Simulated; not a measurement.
# FeBiO3: exchange against strain, a fit and a prediction

How does one exchange coupling of FeBiO3 follow strain? One row of the series is withheld as a test of the fit.

Program: an electronic-structure code. Level of theory: LDA with U = 4.5 eV on Fe d; plane-wave spin-polarised DFT, collinear, default PAW files, exchange couplings from one run's states. Results are calculated unless marked as measured.

### Step 1. The starting structure

The structure is trigonal, space group R-3m (No. 166). Conventional cell: a = 5.569 Å, b = 5.569 Å, c = 6.893 Å, α = 90.00°, β = 90.00°, γ = 120.00°. Fe has 6 O at 1.98 Å nearest. Nearest to Bi lie 12 O at 2.78 to 2.80 Å. Nearest to O lie 2 Fe at 1.98 Å and 4 Bi at 2.78 to 2.80 Å. Farther neighbours and most contacts between anions are not listed.

### Step 2. The reference run

input.yaml reads:

```yaml
crystal:
  lattice:
    - [5.5694287956, 3.2155112144, 4.5951242118]
    - [0.0, 3.2155112144, 4.5951242118]
    - [2.7847143978, -1.6077556071, 4.5951242118]
  atoms:
    - { symbol: Fe, position: [0.75, 0.5, 0.5], spin: 3.8 }
    - { symbol: Fe, position: [0.25, 0.5, 0.5], spin: -3.8 }
    - { symbol: Bi, position: [0.0, 0.0, 0.0] }
    - { symbol: Bi, position: [0.5, 0.0, 0.0] }
    - { symbol: O, position: [0.5, 0.5, 0.5] }
    - { symbol: O, position: [0.0, 0.5, 0.5] }
    - { symbol: O, position: [0.0, 0.0, 0.5] }
    - { symbol: O, position: [0.5, 0.0, 0.5] }
    - { symbol: O, position: [0.0, 0.5, 0.0] }
    - { symbol: O, position: [0.5, 0.5, 0.0] }
magnetization:
  spin_polarized: true
kpoints:
  mp_grid: { grid: [4, 8, 8] }
  band_path:
    path:
      - [0.0, 0.0, 0.0]
      - [0.5, 0.5, 0.5]
      - [0.5, 0.2482787184, 0.7517212816]
      - [0.0034425633, -0.2482787184, 0.5]
      - [0.5, 0.0, 0.5]
      - [0.0, 0.0, 0.0]
      - [0.0, -0.3741393592, 0.3741393592]
    npoints: 11
hamiltonian:
  xc: lda
  hubbard:
    sites: [{ species: Fe, l: d, u_eff: 4.5, starting_ns: occupation_matrices }]
    projectors: ortho-atomic
scf:
  occupations: { method: fermi_dirac, width: 0.05 }
  lower_state_search: "off"
output:
  write_bands: true
  eigenstates:
    nscf_kmesh: { grid: [4, 8, 8] }
    top_band: c98
    exchange_couplings: { magnetic: [{ species: Fe }] }
checkpoint:
  read: ground.run
```

Started as:

```
dft run input.yaml --threads 4 --pin off --max-ram 8192MiB --backend cpu --events-out ev --progress --plain --runs-dir out
```

Numbers of over 12 decimals in the logs are rounded to 6 here.

Log:

```text
[...]
k-point 1 ↑: bands = [... 45 lower, 10.4411, 10.4543, 10.5693, 10.6018, 13.4964, 13.5177, 13.5211, 15.0766, ... 11 higher]
  k-point 2 ↑: bands = [... 45 lower, 10.0505, 10.0589, 10.6118, 10.8201, 13.4818, 13.6201, 13.6266, 13.7735, ... 11 higher]
  k-point 34 ↓: bands = [... 45 lower, 10.0043, 10.0075, 11.3167, 11.3167, 12.3367, 12.6202, 13.6744, 13.6744, ... 11 higher]
Occupation matrices written to <dir>
[key lines of the parts left out:]
SCF converged after 11 iterations
Magnetization: -0.0000 μB (49.0000 up, 49.0000 down)
Free energy (F): -36333.896105 eV
Fermi energy:    11.567840 eV
```

Wall time 7.7 min (4 threads of Arm Neoverse V1, shared host); peak memory 2.3 GiB; 30 min of CPU time.

The state is antiferromagnetic, the couplings are taken by the formula for constrained moments, and E = −Σ J_ij e_i·e_j over ordered pairs of unit vectors. The series follows the Fe–Fe pairs at 3.95 Å that are the strongest in this run. The other runs scale the cell and the atoms with it by 1 + ε, without relaxing, and converge the same order anew.

### Step 3. The series

| strain ε (%) | J (meV) | mean-field temperature (K) | largest moment (μB) | cheapest rotation on the mesh | gap |
| --- | --- | --- | --- | --- | --- |
| -4 | -23.93 | 1185 | 3.66 | not negative | open |
| -2 | ? | ? | ? | ? | ? |
| 0 | -19.43 | 963 | 3.77 | not negative | open |
| +2 | -17.6 | 868 | 3.81 | not negative | open |
| +4 | -15.96 | 783 | 3.85 | not negative | open |

The cheapest rotation is the lowest energy of a small turn of the moments; a negative one marks a state that is not the lowest by its couplings. Wanted: J at strain ε = -2 %.

### Step 4. The fit

J is a net of several terms, and no law is assured; as a first guess try a power of the distance, |J| ∝ d^(−n), a straight line of ln|J| against ln(1 + ε): ln|J| = a + b ln(1 + ε), with n = −b.

| x = ln(1 + ε) | y = ln\|J\| | x − x̄ | y − ȳ | fit |
| --- | --- | --- | --- | --- |
| -0.04082 | 3.175 | -0.0454 | 0.230 | 3.175 |
| 0 | 2.967 | -0.00455 | 0.0218 | 2.968 |
| 0.01980 | 2.868 | 0.0153 | -0.0771 | 2.868 |
| 0.03922 | 2.770 | 0.0347 | -0.175 | 2.770 |

With x̄ = 0.004550 and ȳ = 2.945, least squares gives b = Σ(x − x̄)(y − ȳ)/Σ(x − x̄)² = -5.060 and a = ȳ − b x̄ = 2.968. At x = -0.02020 the line gives y = 3.070, so J = -21.5 meV.

### Step 5. What came out

```yaml
j_predicted_by_the_fit: -21.5 meV
j_of_the_withheld_run: -21.6 meV
mean_field_temperature_of_the_withheld_run: 1072 K
largest_moment_of_the_withheld_run: 3.72 μB
its_cheapest_rotation_and_gap: not negative, open
```

What this shows: The fit predicts -21.5 meV, and the withheld run gave -21.6 meV: a miss of under 1 %. The line holds the rows used within 1 % of J. The mean exponent is n = 5.1; between neighbouring rows it runs from 5.0 to 5.1.

What this leaves open: Computed site moments are counted inside spheres whose size follows the cell. Atoms were strained with the cell and not relaxed. Temperatures are mean-field values for classical spins, which lie above the model's own transition. Against total energies, these couplings put the other orders at 80 meV («antiferro q=(0,1/2,1/2) +−», self-consistent 101), 160 meV («antiferro q=(0,0,1/2) +−», self-consistent 212) and 237 meV («ferro +», self-consistent 352) a magnetic atom above «antiferro q=(1/2,1/2,1/2) +−» (free energies at a smearing of 0.05 eV; pairs out to 11.9 Å, the last 1 Å of which moves the sums by up to 0.60 meV; q in fractions of the reciprocal vectors of the smallest cell). The cell is a database entry; whether it is the phase that this substance takes at low temperature was not checked, so the results belong to this structure alone. The program's own search for lower states was off in the run that this rests on.

[Logs and program files are shortened in this print: banners, set-up blocks, solver, clock and traceback lines can be left out without a mark of their own.]

[Logs are printed without paths, hosts, clocks, repeated set-up lines and the standing remarks that a program may print on its own settings, such as how far it seeks lower states.]

[Hosts, paths, dates, database ids (printed as entryN), source tags and the programs' standing remarks are cut or masked in the printed files.]

[Where a cell is said to come from a database of computed structures, the database is the Materials Project.]
